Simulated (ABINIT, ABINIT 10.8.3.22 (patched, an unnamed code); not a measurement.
# How the form of the self-energy moves the gap of CsBH4 (F-43m)

How much does the gap of CsBH4 (F-43m) depend on the approximation to the self-energy?

Calculated with ABINIT 10.8.3.22 (patched build); LDA and many-body steps on it, plane waves.

## Step 1: Set-up

The structure is cubic, space group F-43m (No. 216). Conventional cell: a = 7.332 Å, b = 7.332 Å, c = 7.332 Å, α = 90.00°, β = 90.00°, γ = 90.00°. Nearest to Cs lie 12 H at 3.12 Å and 6 B at 3.67 Å. Nearest to B lie 4 H at 1.23 Å and 6 Cs at 3.67 Å. Nearest to H lie 1 B at 1.23 Å and 3 H at 2.00 Å and 3 Cs at 3.12 Å. Farther neighbours are not listed.

The cell and positions are those that the Materials Project relaxed with its own functionals (PBE, PBE+U or r2SCAN), kept fixed. Spin-orbit coupling is left out unless a step names it.

## Step 2: Empty states on the mesh, 2×2×2 mesh, 184 bands

This step: ABINIT 10.8.3.22 (patched build); DFT, LDA, plane waves, norm-conserving pseudopotentials.

The sums over transitions need many empty states on a uniform mesh; this step solves for them.

run.abi reads:

```
acell 3*1.0 Angstrom
rprim 
  0.000000000000 3.665985860000 3.665985860000
  3.665985860000 0.000000000000 3.665985860000
  3.665985860000 3.665985860000 0.000000000000
ntypat 3
znucl 55 5 1
natom 6
typat 1 2 3 3 3 3
xred 
  0.000000000000 0.000000000000 0.000000000000
  0.500000000000 0.500000000000 0.500000000000
  0.596621622500 0.596621622500 0.596621622500
  0.210135132500 0.596621622500 0.596621622500
  0.596621622500 0.596621622500 0.210135132500
  0.596621622500 0.210135132500 0.596621622500
pp_dirpath "pseudos"
pseudos "Cs.upf, B.upf, H.upf"
ecut 34
ngkpt 2 2 2
nshiftk 1
shiftk 0 0 0
kptopt 1
chksymbreak 0
iscf -2
irdden 1
istwfk *1
nband 184
nbdbuf 16
tolwfr 1e-09
nstep 60
prtvol 0
indata_prefix "in"
outdata_prefix "out"
tmpdata_prefix "tmp"
```

Run with:

```console
$ abinit run.abi > log
```

Numbers of over 12 decimals in the logs are rounded to 6 here.

What it wrote:

```text
.Version 10.8.3.22 of ABINIT. v10.8.2 released Aug 2026.

 Symmetries : space group F-4 3 m (#216); Bravais cF (face-center cubic)
[... echo of the input left out ...]
== DATASET  1 ==================================================================
-   mpi_nproc: 1, omp_nthreads: -1 (-1 if OMP is not activated)

--- !DatasetInfo
iteration_state: {dtset: 1, }
dimensions: {natom: 6, nkpt: 3, mband: 184, nsppol: 1, nspinor: 1, nspden: 1, mpw: 6346, }
cutoff_energies: {ecut:  34.0, pawecutdg:  -1.0, }
[...]
2.60238    2.68598    2.70748    2.70748    2.70748    2.70832    2.70832    2.73209
   2.93248    2.93251    2.93261    2.93726    2.93730    3.00299    3.00311    3.00594
 prteigrs : prtvol=0 or 1, do not print more k-points.

== END DATASET(S) ==============================================================
================================================================================

 -outvars: echo values of variables after computation  --------
            nband         184
             nkpt           3
          spgroup         216
 [... the other variables as echoed above ...]

 Calculation completed.
```

Wall time 2 min (1 MPI rank of Arm Neoverse V2, shared host); peak memory 0.15 GiB.

This step gave:

```
gap                                                           : 5.297 eV
k of the valence top                                          : 0.5, 0.5, 0
k of the conduction bottom                                    : 0.5, 0.5, 0
least direct gap                                              : 5.297 eV
k points computed                                             : 3
lowest point of the top converged band, above the valence top : 72.7306 eV
```

On this mesh the gap is 5.297 eV.

The density comes from a self-consistent run that is not shown.

## Step 3: Screening, 2×2×2 mesh, 73 bands, screening to 114.3 eV

The RPA dielectric matrix is built and inverted for each q.

This step: RPA screening on LDA, plane waves, norm-conserving pseudopotentials.

Changes to run.abi since step 2:

```diff
@@ -24,10 +24,11 @@
 chksymbreak 0
-iscf -2
-irdden 1
 istwfk *1
-nband 184
-nbdbuf 16
-tolwfr 1e-09
-nstep 60
-prtvol 0
+occopt 1
+irdwfk 1
+optdriver 3
+nband 73
+ecuteps 4.2
+inclvkb 2
+awtr 1
+symchi 1
 indata_prefix "in"
```

Run with:

```console
$ abinit run.abi > log
```

What it wrote:

```text
.Version 10.8.3.22 of ABINIT. v10.8.2 released Aug 2026.

 Symmetries : space group F-4 3 m (#216); Bravais cF (face-center cubic)
[... echo of the input left out ...]
== DATASET  1 ==================================================================
-   mpi_nproc: 1, omp_nthreads: -1 (-1 if OMP is not activated)

--- !DatasetInfo
iteration_state: {dtset: 1, }
dimensions: {natom: 6, nkpt: 3, mband: 73, nsppol: 1, nspinor: 1, nspden: 1, mpw: 6346, }
cutoff_energies: {ecut:  34.0, pawecutdg:  -1.0, }
electrons: {nelect:   1.60000000E+01, charge:   0.00000000E+00, occopt:   1.00000000E+00, tsmear:   1.00000000E-02, }

 SCREENING: Calculation of the susceptibility and dielectric matrices

 Based on a program developped by R.W. Godby, V. Olevano, G. Onida, and L. Reining.
 Incorporated in ABINIT by V. Olevano, G.-M. Rignanese, and M. Torrent.
.Using double precision arithmetic ; gwpc =  8

[... cell and pseudopotentials left out ...]
--------------------------------------------------------------------------------

 ==== K-mesh for the wavefunctions ====
 Number of points in the irreducible wedge :     3
[... list of points left out ...]
 Together with 24 symmetry operations and time-reversal symmetry
 yields     8 points in the full Brillouin Zone.

 ==== Q-mesh for the screening function ====
 Number of points in the irreducible wedge :     3
[... list of points left out ...]
 Together with 24 symmetry operations and time-reversal symmetry
 yields     8 points in the full Brillouin Zone.

 setmesh: FFT mesh size selected  =    36x   36x   36
          total number of points  =        46656

 vcoul_init : cutoff-mode = AUXILIARY_FUNCTION
 q-points for optical limit:   1
     1)      0.000010    0.000020    0.000030

- screening: taking advantage of time-reversal symmetry
- Maximum band index for partially occupied states nbvw = 8
- Remaining bands to be divided among processors   nbcw = 65
- Number of bands treated by each node ~65

 Number of electrons calculated from density =   16.0000; Expected =   16.0000
 average of density, n =  0.024061
 r_s =    2.1488
 omega_plasma =   14.9629 [eV]

 calculating chi0 at frequencies [eV] :
  1    0.000000E+00    0.000000E+00
  2    0.000000E+00    1.496291E+01

--------------------------------------------------------------------------------
  q-point number  1        q = ( 0.000000, 0.000000, 0.000000) [r.l.u.]
--------------------------------------------------------------------------------
[... chi0 elements left out ...]
 For q-point:  0.000010 0.000020 0.000030
  dielectric constant =   2.3483
  dielectric constant without local fields =   2.7419

  Average fulfillment of the sum rule on Im[epsilon] for q-point    1 :     71.58  [%]
[... wings left out ...]
  q-point number  2        q = ( 0.500000, 0.000000, 0.000000) [r.l.u.]
--------------------------------------------------------------------------------
[... chi0 elements left out ...]
  Average fulfillment of the sum rule on Im[epsilon] for q-point    2 :     81.67  [%]

 [... 1 further q-points ...]
```

The job ended after 9.8 s (1 MPI rank; peak memory 0.32 GiB).

Numbers from this step:

- ε∞ with local fields, on this mesh, along the program's q direction: 2.348
- the same without local fields: 2.742
- plasma frequency: 14.96 eV
- plane waves in the screening matrix: 283

Local fields lower ε∞ by 14 %. On a Γ-centred mesh this coarse the value itself is usually too large, while a short band sum pulls it down.

## Step 4: G0W0, Godby-Needs plasmon pole

The self-energy is evaluated for the states that the input lists, and the levels follow from it, in one-shot runs by the linearised quasiparticle equation.

This step: G0W0 on LDA, plane waves, norm-conserving pseudopotentials.

Changes to run.abi since step 3:

```diff
@@ -27,8 +27,17 @@
 irdwfk 1
-optdriver 3
+optdriver 4
 nband 73
+gwcalctyp 0
+ecutsigx 34
+symsigma 1
+nkptgw 2
+kptgw 
+  0.5000000000 0.5000000000 0.0000000000
+  0.0000000000 0.0000000000 0.0000000000
+bdgw 
+  7 10
+  6 12
 ecuteps 4.2
-inclvkb 2
-awtr 1
-symchi 1
+irdscr 1
+ppmodel 1
 indata_prefix "in"
```

Run with:

```console
$ abinit run.abi > log
```

What it wrote:

```text
.Version 10.8.3.22 of ABINIT. v10.8.2 released Aug 2026.

 Symmetries : space group F-4 3 m (#216); Bravais cF (face-center cubic)
[... echo of the input left out ...]
== DATASET  1 ==================================================================
-   mpi_nproc: 1, omp_nthreads: -1 (-1 if OMP is not activated)

--- !DatasetInfo
iteration_state: {dtset: 1, }
dimensions: {natom: 6, nkpt: 3, mband: 73, nsppol: 1, nspinor: 1, nspden: 1, mpw: 6346, }
cutoff_energies: {ecut:  34.0, pawecutdg:  -1.0, }
electrons: {nelect:   1.60000000E+01, charge:   0.00000000E+00, occopt:   1.00000000E+00, tsmear:   1.00000000E-02, }

 SIGMA: Calculation of the GW corrections

 Based on a program developped by R.W. Godby, V. Olevano, G. Onida, and L. Reining.
 Incorporated in ABINIT by V. Olevano, G.-M. Rignanese, and M. Torrent.
.Using double precision arithmetic ; gwpc =  8

[... cell and pseudopotentials left out ...]
--------------------------------------------------------------------------------

 ==== K-mesh for the wavefunctions ====
 Number of points in the irreducible wedge :     3
[... list of points left out ...]
 Together with 24 symmetry operations and time-reversal symmetry
 yields     8 points in the full Brillouin Zone.

 ==== Q-mesh for screening function ====
 Number of points in the irreducible wedge :     3
[... list of points left out ...]
 Together with 24 symmetry operations and time-reversal symmetry
 yields     8 points in the full Brillouin Zone.

 vcoul_init : cutoff-mode = AUXILIARY_FUNCTION
 q-points for optical limit:   1
     1)      0.000010    0.000020    0.000030
 setmesh: FFT mesh size selected  =    54x   54x   54
          total number of points  =       157464

 Number of electrons calculated from density =   16.0000; Expected =   16.0000
 average of density, n =  0.024061
 r_s =    2.1488
 omega_plasma =   14.9629 [eV]

 === KS Band Gaps ===
  >>>> For spin  1
   Minimum direct gap =   5.2971 [eV], located at k-point      :   0.5000  0.5000  0.0000
   Fundamental gap    =   5.2971 [eV], Top of valence bands at :   0.5000  0.5000  0.0000
                                       Bottom of conduction at :   0.5000  0.5000  0.0000
 SIGMA fundamental parameters:
 PLASMON POLE MODEL  1
 number of plane-waves for SigmaX                 6231
 number of plane-waves for SigmaC and W            283
 number of plane-waves for wavefunctions          6231
 number of bands                                    73
 number of independent spin polarizations            1
 number of spinorial components                      1
 number of k-points in IBZ                           3
 number of q-points in IBZ                           3
 number of symmetry operations                      24
 number of k-points in BZ                            8
 number of q-points in BZ                            8
 number of frequencies for dSigma/dE                 9
 frequency step for dSigma/dE [eV]                0.25
 number of omega for Sigma on real axis              0
 max omega for Sigma on real axis  [eV]           0.00
 zcut for avoiding poles [eV]                     0.10

 EPSILON^-1 parameters (SCR file):
 dimension of the eps^-1 matrix on file            283
 dimension of the eps^-1 matrix used               283
 number of plane-waves for wavefunctions          6231
 number of bands                                    73
 number of q-points in IBZ                           3
 number of frequencies                               2
 number of real frequencies                          1
 number of imag frequencies                          1

 matrix elements of self-energy operator (all in [eV])

 Perturbative Calculation

--- !SelfEnergy_ee
iteration_state: {dtset: 1, }
kpoint     : [   0.500,    0.500,    0.000, ]
spin       : 1
KS_gap     :    5.297
QP_gap     :    7.998
Delta_QP_KS:    2.700
data: !SigmaeeData |
     Band     E0 <VxcDFT>   SigX SigC(E0)      Z dSigC/dE  Sig(E)    E-E0       E
        7  -1.916 -12.132 -15.856   2.153   0.810  -0.234 -13.405  -1.273  -3.190
        8  -1.916 -12.132 -15.856   2.153   0.810  -0.234 -13.405  -1.273  -3.190
        9   3.381  -6.841  -2.774  -2.426   0.870  -0.150  -5.414   1.427   4.808
       10   5.981  -7.806  -3.071  -2.757   0.861  -0.162  -6.104   1.702   7.683

--- !SelfEnergy_ee
iteration_state: {dtset: 1, }
kpoint     : [   0.000,    0.000,    0.000, ]
spin       : 1
KS_gap     :    5.702
QP_gap     :    8.466
Delta_QP_KS:    2.764
data: !SigmaeeData |
     Band     E0 <VxcDFT>   SigX SigC(E0)      Z dSigC/dE  Sig(E)    E-E0       E
        6  -1.942 -12.060 -15.855   2.199   0.809  -0.236 -13.351  -1.291  -3.233
        7  -1.942 -12.060 -15.855   2.199   0.809  -0.236 -13.351  -1.291  -3.233
        8  -1.942 -12.060 -15.855   2.199   0.809  -0.236 -13.351  -1.291  -3.233
        9   3.759  -7.386  -3.113  -2.564   0.862  -0.160  -5.913   1.473   5.232
       10   4.778  -7.622  -3.174  -2.542   0.864  -0.157  -5.974   1.648   6.426
       11   4.778  -7.622  -3.174  -2.542   0.864  -0.157  -5.974   1.648   6.426
       12   4.778  -7.622  -3.174  -2.542   0.864  -0.157  -5.974   1.648   6.426

== END DATASET(S) ==============================================================
================================================================================

 -outvars: echo values of variables after computation  --------
           etotal      0.0000000000E+00
            nband          73
             nkpt           3
          spgroup         216
 [... the other variables as echoed above ...]

 Calculation completed.
```

Run time: 12 s. Hardware: 1 MPI rank; peak memory 0.28 GiB.

Numbers from this step:

```
G0W0 gap on the points computed              : 7.998 eV
starting gap on the mesh                     : 5.297 eV
k of the valence top                         : 0.5, 0.5, 0
k of the conduction bottom                   : 0.5, 0.5, 0
Z at the valence top                         : 0.81
Z at the conduction bottom                   : 0.87
least direct G0W0 gap on the computed points : 7.998 eV
```

The gap on the mesh goes from 5.30 eV to 8.00 eV, a correction of +2.70 eV.

## Step 5: G0W0, Engel-Farid plasmon pole

Changes to run.abi since step 4:

```diff
@@ -41,3 +41,3 @@
 irdscr 1
-ppmodel 1
+ppmodel 4
 indata_prefix "in"
```

Run with:

```console
$ abinit run.abi > log
```

What it wrote:

```text
.Version 10.8.3.22 of ABINIT. v10.8.2 released Aug 2026.

 Symmetries : space group F-4 3 m (#216); Bravais cF (face-center cubic)
[... echo of the input left out ...]
== DATASET  1 ==================================================================
-   mpi_nproc: 1, omp_nthreads: -1 (-1 if OMP is not activated)

--- !DatasetInfo
iteration_state: {dtset: 1, }
dimensions: {natom: 6, nkpt: 3, mband: 73, nsppol: 1, nspinor: 1, nspden: 1, mpw: 6346, }
cutoff_energies: {ecut:  34.0, pawecutdg:  -1.0, }
electrons: {nelect:   1.60000000E+01, charge:   0.00000000E+00, occopt:   1.00000000E+00, tsmear:   1.00000000E-02, }

 SIGMA: Calculation of the GW corrections

 Based on a program developped by R.W. Godby, V. Olevano, G. Onida, and L. Reining.
 Incorporated in ABINIT by V. Olevano, G.-M. Rignanese, and M. Torrent.
.Using double precision arithmetic ; gwpc =  8

[... cell and pseudopotentials left out ...]
--------------------------------------------------------------------------------

 ==== K-mesh for the wavefunctions ====
 Number of points in the irreducible wedge :     3
[... list of points left out ...]
 Together with 24 symmetry operations and time-reversal symmetry
 yields     8 points in the full Brillouin Zone.

 ==== Q-mesh for screening function ====
 Number of points in the irreducible wedge :     3
[... list of points left out ...]
 Together with 24 symmetry operations and time-reversal symmetry
 yields     8 points in the full Brillouin Zone.

 vcoul_init : cutoff-mode = AUXILIARY_FUNCTION
 q-points for optical limit:   1
     1)      0.000010    0.000020    0.000030
 setmesh: FFT mesh size selected  =    54x   54x   54
          total number of points  =       157464

 Number of electrons calculated from density =   16.0000; Expected =   16.0000
[...]
number of omega for Sigma on real axis              0
 max omega for Sigma on real axis  [eV]           0.00
 zcut for avoiding poles [eV]                     0.10

 EPSILON^-1 parameters (SCR file):
 dimension of the eps^-1 matrix on file            283
 dimension of the eps^-1 matrix used               283
 number of plane-waves for wavefunctions          6231
 number of bands                                    73
 number of q-points in IBZ                           3
 number of frequencies                               2
 number of real frequencies                          1
 number of imag frequencies                          1

 matrix elements of self-energy operator (all in [eV])

 Perturbative Calculation

--- !SelfEnergy_ee
iteration_state: {dtset: 1, }
kpoint     : [   0.500,    0.500,    0.000, ]
spin       : 1
KS_gap     :    5.297
QP_gap     :    8.076
Delta_QP_KS:    2.779
data: !SigmaeeData |
     Band     E0 <VxcDFT>   SigX SigC(E0)      Z dSigC/dE  Sig(E)    E-E0       E
        7  -1.916 -12.132 -15.856   2.031   0.822  -0.217 -13.522  -1.391  -3.307
        8  -1.916 -12.132 -15.856   2.031   0.822  -0.217 -13.522  -1.391  -3.307
        9   3.381  -6.841  -2.774  -2.481   0.875  -0.143  -5.453   1.388   4.769
[...]
--- !SelfEnergy_ee
iteration_state: {dtset: 1, }
kpoint     : [   0.000,    0.000,    0.000, ]
spin       : 1
KS_gap     :    5.702
QP_gap     :    8.526
Delta_QP_KS:    2.825
data: !SigmaeeData |
     Band     E0 <VxcDFT>   SigX SigC(E0)      Z dSigC/dE  Sig(E)    E-E0       E
[...]
11   4.778  -7.622  -3.174  -2.599   0.870  -0.149  -6.013   1.610   6.388
       12   4.778  -7.622  -3.174  -2.599   0.870  -0.149  -6.013   1.610   6.388

== END DATASET(S) ==============================================================
================================================================================

 -outvars: echo values of variables after computation  --------
           etotal      0.0000000000E+00
            nband          73
             nkpt           3
          spgroup         216
 [... the other variables as echoed above ...]

 Calculation completed.
```

Run time: 6.2 s. Hardware: 1 MPI rank; peak memory 0.27 GiB.

Numbers from this step:

```
G0W0 gap on the points computed              : 8.076 eV
starting gap on the mesh                     : 5.297 eV
k of the valence top                         : 0.5, 0.5, 0
k of the conduction bottom                   : 0.5, 0.5, 0
Z at the valence top                         : 0.822
Z at the conduction bottom                   : 0.875
least direct G0W0 gap on the computed points : 8.076 eV
```

Against G0W0 in ABINIT (2×2×2 mesh, 73 bands, screening to 114.3 eV, Godby-Needs plasmon pole), the gap moves by +0.078 eV.

## Step 6: G0W0, von der Linden-Horsch plasmon pole

Changes to run.abi since step 5:

```diff
@@ -41,3 +41,3 @@
 irdscr 1
-ppmodel 4
+ppmodel 3
 indata_prefix "in"
```

Run with:

```console
$ abinit run.abi > log
```

What it wrote:

```text
.Version 10.8.3.22 of ABINIT. v10.8.2 released Aug 2026.

 Symmetries : space group F-4 3 m (#216); Bravais cF (face-center cubic)
[... echo of the input left out ...]
== DATASET  1 ==================================================================
-   mpi_nproc: 1, omp_nthreads: -1 (-1 if OMP is not activated)

--- !DatasetInfo
iteration_state: {dtset: 1, }
dimensions: {natom: 6, nkpt: 3, mband: 73, nsppol: 1, nspinor: 1, nspden: 1, mpw: 6346, }
cutoff_energies: {ecut:  34.0, pawecutdg:  -1.0, }
[...]
Band     E0 <VxcDFT>   SigX SigC(E0)      Z dSigC/dE  Sig(E)    E-E0       E
[...]
11   4.778  -7.622  -3.174  -2.719   0.897  -0.115  -6.072   1.551   6.329
       12   4.778  -7.622  -3.174  -2.719   0.897  -0.115  -6.072   1.551   6.329

== END DATASET(S) ==============================================================
================================================================================

 -outvars: echo values of variables after computation  --------
           etotal      0.0000000000E+00
            nband          73
             nkpt           3
          spgroup         216
 [... the other variables as echoed above ...]

 Calculation completed.
```

Wall time 6.2 s (1 MPI rank); peak memory 0.27 GiB.

This step gave:

| Item | Value |
| --- | --- |
| G0W0 gap on the points computed | 8.144 eV |
| starting gap on the mesh | 5.297 eV |
| k of the valence top | 0.5, 0.5, 0 |
| k of the conduction bottom | 0.5, 0.5, 0 |
| least direct G0W0 gap on the computed points | 8.144 eV |

Against G0W0 in ABINIT (2×2×2 mesh, 73 bands, screening to 114.3 eV, Godby-Needs plasmon pole), the gap moves by +0.146 eV.

(Continued in part 2 of 2.)

[Paths, hosts, dates, memory and timing lines, banners, echoed tables and standing remarks are left out of the program output.]

[Logs are printed without paths, hosts, clocks, repeated set-up lines and the standing remarks that a program may print on its own settings, such as how far it seeks lower states.]

[Runs of the session that timed out or met a known fault of the program may be left out.]

[Hosts, paths, dates, database ids (printed as entryN), source tags and the programs' standing remarks are cut or masked in the printed files.]

[G0W0 gaps are taken among the corrected bands and points alone; a level outside them can change the order at an edge.]

[Where the unnamed code stands beside ABINIT at settings called matched, ABINIT's density can come from a denser mesh and the files from another edition; pairs whose starting gaps differed by over 0.03 eV were left out, so agreement reads better than it is.]
